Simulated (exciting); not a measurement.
## Mg3ZnO4: the Mg K edge from the Bethe–Salpeter equation

Wanted: the near-edge spectrum and the bound core excitons at the Mg K edge of Mg3ZnO4.

Program: exciting sodium. Level of theory: X-ray absorption, core-level Bethe-Salpeter equation, exchange and statically screened direct term, Tamm-Dancoff, all-electron LAPW+lo LDA. Results are calculated unless marked as measured.

Most raw output is cut from this account.

### 1. Set-up

Symmetry: Pm-3m, No. 221, cubic system. The conventional cell has a = 4.280 Å, b = 4.280 Å, c = 4.280 Å, α = 90.00°, β = 90.00°, γ = 90.00°. Zn has 6 O at 2.14 Å nearest. Mg has 6 O at 2.14 Å nearest. Nearest to O lie 4 Mg at 2.14 Å and 2 Zn at 2.14 Å. Nearest to O lie 6 Mg at 2.14 Å. Farther neighbours and most contacts between anions are not listed.

Structure file:

```xyz
8
Lattice="4.2801 0.0000 0.0000 0.0000 4.2801 0.0000 0.0000 0.0000 4.2801" Properties=species:S:1:pos:R:3 pbc="T T T"
Zn    0.0000    0.0000    0.0000
Mg    2.1400    2.1400    0.0000
Mg    2.1400    0.0000    2.1400
Mg    0.0000    2.1400    2.1400
O     0.0000    2.1400    0.0000
O     0.0000    0.0000    2.1400
O     2.1400    2.1400    2.1400
O     2.1400    0.0000    0.0000
```

Differences between curves are given as r.m.s. difference over r.m.s. height.

### 2. Ground state

The species files are the program's own, with muffin-tin radii set in the input.

Input file input.xml:

```
<input>
  <title>Mg3ZnO4</title>
  <structure speciespath="." autormt="false" epslat="1.0e-5">
    <crystal>
      <basevect>8.0881747381 0.0000000000 0.0000000000</basevect>
      <basevect>0.0000000000 8.0881747381 0.0000000000</basevect>
      <basevect>0.0000000000 0.0000000000 8.0881747381</basevect>
    </crystal>
    <species speciesfile="Zn.xml" rmt="2.240">
      <atom coord="0.0000000000 0.0000000000 0.0000000000"/>
    </species>
    <species speciesfile="Mg.xml" rmt="2.240">
      <atom coord="0.5000000000 0.5000000000 0.0000000000"/>
      <atom coord="0.5000000000 0.0000000000 0.5000000000"/>
      <atom coord="0.0000000000 0.5000000000 0.5000000000"/>
    </species>
    <species speciesfile="O.xml" rmt="1.683">
      <atom coord="0.0000000000 0.5000000000 0.0000000000"/>
      <atom coord="0.0000000000 0.0000000000 0.5000000000"/>
      <atom coord="0.5000000000 0.5000000000 0.5000000000"/>
      <atom coord="0.5000000000 0.0000000000 0.0000000000"/>
    </species>
  </structure>
  <groundstate do="fromscratch" xctype="LDA_PW" ngridk="3 3 3" rgkmax="6.5" gmaxvr="14" nempty="8" swidth="0.001" maxscl="100" epsengy="1e-5"/>
</input>
```

The run is started by

```bash
> OMP_NUM_THREADS=1 mpirun -n 4 exciting
```

Wall time 93 s (4 MPI ranks of Intel Xeon at 2.50GHz (Skylake/Cascade Lake), shared host).

The warnings file holds hints only, no warning.

The mesh shows a gap of 2.60 eV. Core levels (Dirac, from the valence top):

```csv
atom,level,energy (eV)
Zn,2s1/2,-1149.5
Zn,2p1/2,-1012.8
Zn,2p3/2,-989.0
Zn,3s1/2,-122.4
Mg,1s1/2,-1246.0
O,1s1/2,-500.0
```

### 3. A richer basis for the empty states

Each species file gets more local orbitals, built from u and its energy derivative at 0.15 Ha and u at 0.9 Ha.

input.xml is that of step 2.

Input file SPECIES.xml, added lines:

```
<lo l="L">  <!-- L = 0, 1, 2 -->
  <wf matchingOrder="0" trialEnergy="0.1500" searchE="false"/>
  <wf matchingOrder="1" trialEnergy="0.1500" searchE="false"/>
  <wf matchingOrder="0" trialEnergy="0.9000" searchE="false"/>
</lo>
```

The run is started by

```bash
> OMP_NUM_THREADS=1 mpirun -n 4 exciting
```

It took 96 s on 4 MPI ranks.

Against the first ground state the total energy moves by -10 meV an atom and the gap by -0.02 eV.

### 4. Screening, kernels and BSE for Mg atom 2

The absorber has 6 O at 2.14 Å (octahedral, site symmetry 4/mmm).

input.xml: that of step 3 with these lines changed.

```diff
@@ -23,3 +23,20 @@
   </structure>
-  <groundstate do="fromscratch" xctype="LDA_PW" ngridk="3 3 3" rgkmax="6.5" gmaxvr="14" nempty="8" swidth="0.001" maxscl="100" epsengy="1e-5"/>
+  <groundstate do="skip" xctype="LDA_PW" ngridk="3 3 3" rgkmax="6.5" gmaxvr="14" nempty="8" swidth="0.001" maxscl="100" epsengy="1e-5"/>
+  <xs xstype="BSE" ngridk="4 4 4" ngridq="4 4 4" vkloff="0.097 0.273 0.493" rgkmax="6.5" nempty="32" gqmax="3" lmaxapwwf="5" lmaxemat="2" broad="0.01654" tevout="true">
+    <energywindow intv="45.444 47.060" points="440"/>
+    <screening screentype="full" nempty="55"/>
+    <BSE xas="true" xasspecies="2" xasatom="1" xasedge="K" bsetype="singlet" nstlxas="1 28"/>
+    <qpointset>
+      <qpoint>0 0 0</qpoint>
+    </qpointset>
+    <plan>
+      <doonly task="xsgeneigvec"/>
+      <doonly task="writepmatxs"/>
+      <doonly task="scrgeneigvec"/>
+      <doonly task="scrwritepmat"/>
+      <doonly task="screen"/>
+      <doonly task="scrcoulint"/>
+      <doonly task="exccoulint"/>
+    </plan>
+  </xs>
 </input>
```

Input file input.xml for the last start (plan only):

```
  <plan>
    <doonly task="bse"/>
  </plan>
```

The run is started by

```bash
> OMP_NUM_THREADS=1 mpirun -n 4 exciting
> OMP_NUM_THREADS=4 exciting
```

Elapsed: 48 min, on 4 MPI ranks.

Wall time by task: xsgeneigvec 29 s, writepmatxs 28 s, scrgeneigvec 28 s, scrwritepmat 18 s, screen 12 min, scrcoulint 18 min, exccoulint 16 min, bse 64 s.

The Mg K spectrum of Mg atom 2 (energy from the Kohn–Sham onset, core level to the lowest empty state found on the meshes used, 1248.58 eV; the ground-state mesh sets it, and the shifted mesh has its lowest transition 0.55 eV above it; Im ε scaled to the maximum of the singlet run; cut below the end of the band set):

```csv
E (eV),Im ε
-1.5,0.03
-1.0,0.03
-0.5,0.04
0.0,0.05
0.5,0.08
1.0,0.12
1.5,0.18
2.0,0.32
2.5,0.55
3.0,0.83
3.5,0.85
4.0,0.66
4.5,0.63
5.0,0.68
5.5,0.73
6.0,0.71
6.5,0.73
7.0,0.88
7.5,0.88
8.0,0.72
8.5,0.71
9.0,0.75
9.5,0.90
10.0,0.98
10.5,0.97
11.0,0.83
11.5,0.54
12.0,0.36
12.5,0.28
13.0,0.23
13.5,0.19
14.0,0.17
14.5,0.17
15.0,0.17
15.5,0.15
16.0,0.15
16.5,0.16
17.0,0.18
```

Maxima (height): 3.3 eV (0.92), 5.5 eV (0.73), 7.2 eV (0.92) and 10.3 eV (1.00).

The Hamiltonian has 3584 rows. The lowest groups of eigenvalues and the brightest ones, on the scale above (the program counts from the shifted mesh's onset, 0.55 eV higher). Core spinors bring spin-forbidden partners, so dark means forbidden by spin or by symmetry, and the shifted mesh splits states that symmetry would keep together:

```csv
energy (eV),states within 10 meV,relative strength
-0.160,2,4.2e-4
0.069,2,0.0027
0.458,2,0.0072
0.657,2,0.0027
0.822,2,0.014
1.030,2,0.0033
2.232,2,0.15
3.227,2,0.33
3.248,4,1.00
7.238,4,0.28
10.017,1,0.26
10.430,2,0.21
10.463,2,0.22
11.069,4,0.57
```

### 5. Independent particles

input.xml: that of step 4 with these lines changed.

```diff
@@ -27,3 +27,3 @@
     <screening screentype="full" nempty="55"/>
-    <BSE xas="true" xasspecies="2" xasatom="1" xasedge="K" bsetype="singlet" nstlxas="1 28"/>
+    <BSE xas="true" xasspecies="2" xasatom="1" xasedge="K" bsetype="IP" nstlxas="1 28"/>
     <qpointset>
@@ -32,9 +32,3 @@
     <plan>
-      <doonly task="xsgeneigvec"/>
-      <doonly task="writepmatxs"/>
-      <doonly task="scrgeneigvec"/>
-      <doonly task="scrwritepmat"/>
-      <doonly task="screen"/>
-      <doonly task="scrcoulint"/>
-      <doonly task="exccoulint"/>
+      <doonly task="bse"/>
     </plan>
```

The run is started by

```bash
> OMP_NUM_THREADS=4 exciting
```

Wall time 3 s (4 threads).

Maxima (height): 9.1 eV (0.50) and 13.3 eV (1.52). Against the singlet run the r.m.s. difference is 97 %. Moving the earlier curve by +5.6 eV leaves 47 %. The highest maximum lies at 13.3 eV (1.52), against 10.3 eV (1.00).

### 6. Exchange alone

input.xml: that of step 5 with these lines changed.

```diff
@@ -27,3 +27,3 @@
     <screening screentype="full" nempty="55"/>
-    <BSE xas="true" xasspecies="2" xasatom="1" xasedge="K" bsetype="IP" nstlxas="1 28"/>
+    <BSE xas="true" xasspecies="2" xasatom="1" xasedge="K" bsetype="RPA" nstlxas="1 28"/>
     <qpointset>
```

The run is started by

```bash
> OMP_NUM_THREADS=4 exciting
```

Run time: 66 s. Hardware: 4 threads.

Maxima (height): 9.1 eV (0.50) and 13.3 eV (1.52). The spectrum is that of the independent-particle run within 1 %.

### 7. Direct term alone

input.xml: that of step 6 with these lines changed.

```diff
@@ -27,3 +27,3 @@
     <screening screentype="full" nempty="55"/>
-    <BSE xas="true" xasspecies="2" xasatom="1" xasedge="K" bsetype="RPA" nstlxas="1 28"/>
+    <BSE xas="true" xasspecies="2" xasatom="1" xasedge="K" bsetype="triplet" nstlxas="1 28"/>
     <qpointset>
```

The run is started by

```bash
> OMP_NUM_THREADS=4 exciting
```

Elapsed: 69 s, on 4 threads.

Maxima (height): 3.3 eV (0.92), 5.5 eV (0.74), 7.2 eV (0.92) and 10.2 eV (1.00). The spectrum is that of the singlet run within 1 %.

### 8. Broadening

Changed against the first singlet run: half width (eV) from 0.45 to 1.35.

input.xml: that of step 7 with these lines changed.

```diff
@@ -24,6 +24,6 @@
   <groundstate do="skip" xctype="LDA_PW" ngridk="3 3 3" rgkmax="6.5" gmaxvr="14" nempty="8" swidth="0.001" maxscl="100" epsengy="1e-5"/>
-  <xs xstype="BSE" ngridk="4 4 4" ngridq="4 4 4" vkloff="0.097 0.273 0.493" rgkmax="6.5" nempty="32" gqmax="3" lmaxapwwf="5" lmaxemat="2" broad="0.01654" tevout="true">
+  <xs xstype="BSE" ngridk="4 4 4" ngridq="4 4 4" vkloff="0.097 0.273 0.493" rgkmax="6.5" nempty="32" gqmax="3" lmaxapwwf="5" lmaxemat="2" broad="0.04961" tevout="true">
     <energywindow intv="45.444 47.060" points="440"/>
     <screening screentype="full" nempty="55"/>
-    <BSE xas="true" xasspecies="2" xasatom="1" xasedge="K" bsetype="triplet" nstlxas="1 28"/>
+    <BSE xas="true" xasspecies="2" xasatom="1" xasedge="K" bsetype="singlet" nstlxas="1 28"/>
     <qpointset>
```

The run is started by

```bash
> OMP_NUM_THREADS=4 exciting
```

It took 66 s on 4 threads.

Against the singlet run the r.m.s. difference is 21 %. The highest maximum lies at 9.8 eV (0.73), against 10.3 eV (1.00). Only the width of each line changes; the area stays. A table step wider than the lines misses their tops.

```csv
E (eV),first run,this run
-7.0,0.01,0.02
-6.0,0.01,0.03
-5.0,0.01,0.03
-4.0,0.01,0.04
-3.0,0.02,0.05
-2.0,0.02,0.06
-1.0,0.03,0.09
0.0,0.05,0.13
1.0,0.12,0.21
2.0,0.32,0.37
3.0,0.83,0.55
4.0,0.66,0.61
5.0,0.68,0.63
6.0,0.71,0.66
7.0,0.88,0.71
8.0,0.72,0.70
9.0,0.75,0.71
10.0,0.98,0.73
11.0,0.83,0.62
12.0,0.36,0.44
13.0,0.23,0.31
14.0,0.17,0.24
15.0,0.17,0.20
16.0,0.15,0.19
17.0,0.18,0.18
```

### 9. Local-field cutoff

Changed against the first singlet run: cutoff of the kernels (bohr⁻¹) from 3 to 1.5.

input.xml: that of step 8 with these lines changed.

```diff
@@ -24,3 +24,3 @@
   <groundstate do="skip" xctype="LDA_PW" ngridk="3 3 3" rgkmax="6.5" gmaxvr="14" nempty="8" swidth="0.001" maxscl="100" epsengy="1e-5"/>
-  <xs xstype="BSE" ngridk="4 4 4" ngridq="4 4 4" vkloff="0.097 0.273 0.493" rgkmax="6.5" nempty="32" gqmax="3" lmaxapwwf="5" lmaxemat="2" broad="0.04961" tevout="true">
+  <xs xstype="BSE" ngridk="4 4 4" ngridq="4 4 4" vkloff="0.097 0.273 0.493" rgkmax="6.5" nempty="32" gqmax="1.5" lmaxapwwf="5" lmaxemat="2" broad="0.01654" tevout="true">
     <energywindow intv="45.444 47.060" points="440"/>
@@ -32,3 +32,6 @@
     <plan>
-      <doonly task="bse"/>
+      <doonly task="xsgeneigvec"/>
+      <doonly task="screen"/>
+      <doonly task="scrcoulint"/>
+      <doonly task="exccoulint"/>
     </plan>
```

Input file input.xml for the last start (plan only):

```
  <plan>
    <doonly task="bse"/>
  </plan>
```

The run is started by

```bash
> OMP_NUM_THREADS=1 mpirun -n 4 exciting
> OMP_NUM_THREADS=4 exciting
```

It took 17 min on 4 MPI ranks.

Wall time by task: xsgeneigvec 32 s, screen 5.3 min, scrcoulint 7.7 min, exccoulint 1.8 min, bse 79 s.

These settings are cheaper. The spectrum differs from the singlet run by 7 % r.m.s. The highest maximum lies at 3.2 eV (1.00), against 10.3 eV (1.00). The kernels miss the short-range part of the Coulomb interaction, its components above their cutoff.

```csv
E (eV),first run,this run
-2.0,0.02,0.02
-1.0,0.03,0.03
0.0,0.05,0.06
1.0,0.12,0.12
2.0,0.32,0.35
3.0,0.83,0.93
4.0,0.66,0.69
5.0,0.68,0.72
6.0,0.71,0.71
7.0,0.88,0.86
8.0,0.72,0.65
9.0,0.75,0.68
10.0,0.98,0.92
11.0,0.83,0.81
12.0,0.36,0.36
13.0,0.23,0.23
14.0,0.17,0.17
15.0,0.17,0.18
16.0,0.15,0.15
17.0,0.18,0.18
```

### 10. Coarser mesh

Changed against the first singlet run: k mesh from 4×4×4 to 2×2×2.

input.xml: that of step 9 with these lines changed.

```diff
@@ -24,3 +24,3 @@
   <groundstate do="skip" xctype="LDA_PW" ngridk="3 3 3" rgkmax="6.5" gmaxvr="14" nempty="8" swidth="0.001" maxscl="100" epsengy="1e-5"/>
-  <xs xstype="BSE" ngridk="4 4 4" ngridq="4 4 4" vkloff="0.097 0.273 0.493" rgkmax="6.5" nempty="32" gqmax="1.5" lmaxapwwf="5" lmaxemat="2" broad="0.01654" tevout="true">
+  <xs xstype="BSE" ngridk="2 2 2" ngridq="2 2 2" vkloff="0.097 0.273 0.493" rgkmax="6.5" nempty="32" gqmax="3" lmaxapwwf="5" lmaxemat="2" broad="0.01654" tevout="true">
     <energywindow intv="45.444 47.060" points="440"/>
@@ -33,2 +33,5 @@
       <doonly task="xsgeneigvec"/>
+      <doonly task="writepmatxs"/>
+      <doonly task="scrgeneigvec"/>
+      <doonly task="scrwritepmat"/>
       <doonly task="screen"/>
```

Input file input.xml for the last start (plan only):

```
  <plan>
    <doonly task="bse"/>
  </plan>
```

Run time: 4.6 min. Hardware: 4 MPI ranks.

Wall time by task: xsgeneigvec 12 s, writepmatxs 14 s, scrgeneigvec 11 s, scrwritepmat 12 s, screen 45 s, scrcoulint 34 s, exccoulint 2.4 min, bse 2.1 s.

These settings are cheaper. The spectrum differs from the singlet run by 12 % r.m.s. The highest maximum lies at 7.4 eV (0.96), against 10.3 eV (1.00). The first bright state moves from 2.23 to 1.59 eV. The lowest bare transition of this run lies at 1.69 eV, against 0.55. A coarse mesh samples few band energies, and it inflates the long-range part of the attraction.

```csv
E (eV),first run,this run
-2.0,0.02,0.02
-1.0,0.03,0.03
0.0,0.05,0.05
1.0,0.12,0.10
2.0,0.32,0.30
3.0,0.83,0.81
4.0,0.66,0.67
5.0,0.68,0.66
6.0,0.71,0.62
7.0,0.88,0.87
8.0,0.72,0.77
9.0,0.75,0.92
10.0,0.98,0.82
11.0,0.83,0.87
12.0,0.36,0.40
13.0,0.23,0.26
14.0,0.17,0.27
15.0,0.17,0.13
16.0,0.15,0.14
17.0,0.18,0.16
```

### 11. The levels of theory side by side

```csv
level,curve passes 0.15 (eV),highest maximum (eV),its height
IP,4.5,13.3,1.52
RPA,4.5,13.3,1.52
direct only,1.3,10.2,1.00
singlet,1.3,10.3,1.00
```

```csv
E (eV),IP,RPA,direct only,singlet
-2.0,0.01,0.01,0.02,0.02
-1.0,0.01,0.01,0.03,0.03
0.0,0.01,0.01,0.05,0.05
1.0,0.02,0.02,0.12,0.12
2.0,0.03,0.03,0.32,0.32
3.0,0.05,0.05,0.84,0.83
4.0,0.11,0.11,0.66,0.66
5.0,0.21,0.21,0.68,0.68
6.0,0.22,0.22,0.71,0.71
7.0,0.25,0.25,0.88,0.88
8.0,0.27,0.27,0.72,0.72
9.0,0.50,0.50,0.75,0.75
10.0,0.41,0.41,0.98,0.98
11.0,0.45,0.45,0.83,0.83
12.0,0.72,0.72,0.36,0.36
13.0,1.48,1.47,0.23,0.23
14.0,1.14,1.15,0.17,0.17
15.0,0.69,0.70,0.17,0.17
16.0,0.52,0.52,0.15,0.15
17.0,0.35,0.35,0.18,0.18
```

### 12. What came out

```json
{
 "absorber and edge": "Mg K, atom 2",
 "surroundings": "6 O at 2.14 Å (octahedral, site symmetry 4/mmm)",
 "first bright state": "2.23 eV from the Kohn–Sham onset, on this mesh",
 "highest maximum": "10.3 eV",
 "cost of the BSE run": "48 min on 4 MPI ranks of Intel Xeon at 2.50GHz (Skylake/Cascade Lake), shared host; the last task ran on as many threads"
}
```

**Reading.** Is a core exciton bound? No bright one: the first bright state (over 5 % of the brightest) lies at 2.23 eV from the Kohn–Sham onset and at 1.68 eV from the lowest bare transition of its own mesh; weaker or dark states reach down to -0.16 eV. Changing the half width (eV) from 0.45 to 1.35 alters the spectrum by 21 % r.m.s. Exchange alone changes the independent-particle spectrum by 0.7 % r.m.s. Leaving exchange out of the full kernel changes the spectrum by 0.5 % r.m.s. A mesh of 64 points doesn't converge binding energies, and fine structure above the first lines is partly noise of the mesh. Exchange and the short-range direct term aren't converged in the kernel cutoff. The zero comes from the unshifted 3×3×3 ground-state mesh; it is exact only where the band minimum lies on that mesh. The Kohn–Sham onset, 1249 eV, is no photon energy (tabulated edge of the element: 1303 eV): the scale needs a rigid shift. No quasiparticle correction widens the gap or stretches the bands. Vibrations and energy-dependent lifetimes are left out. The structure is a Materials Project entry, computed there, and may be a hypothetical form.

[Logs are printed without paths, hosts, clocks, repeated set-up lines and the standing remarks that a program may print on its own settings, such as how far it seeks lower states.]

[Hosts, paths, dates, database ids (printed as entryN), source tags and the programs' standing remarks are cut or masked in the printed files.]
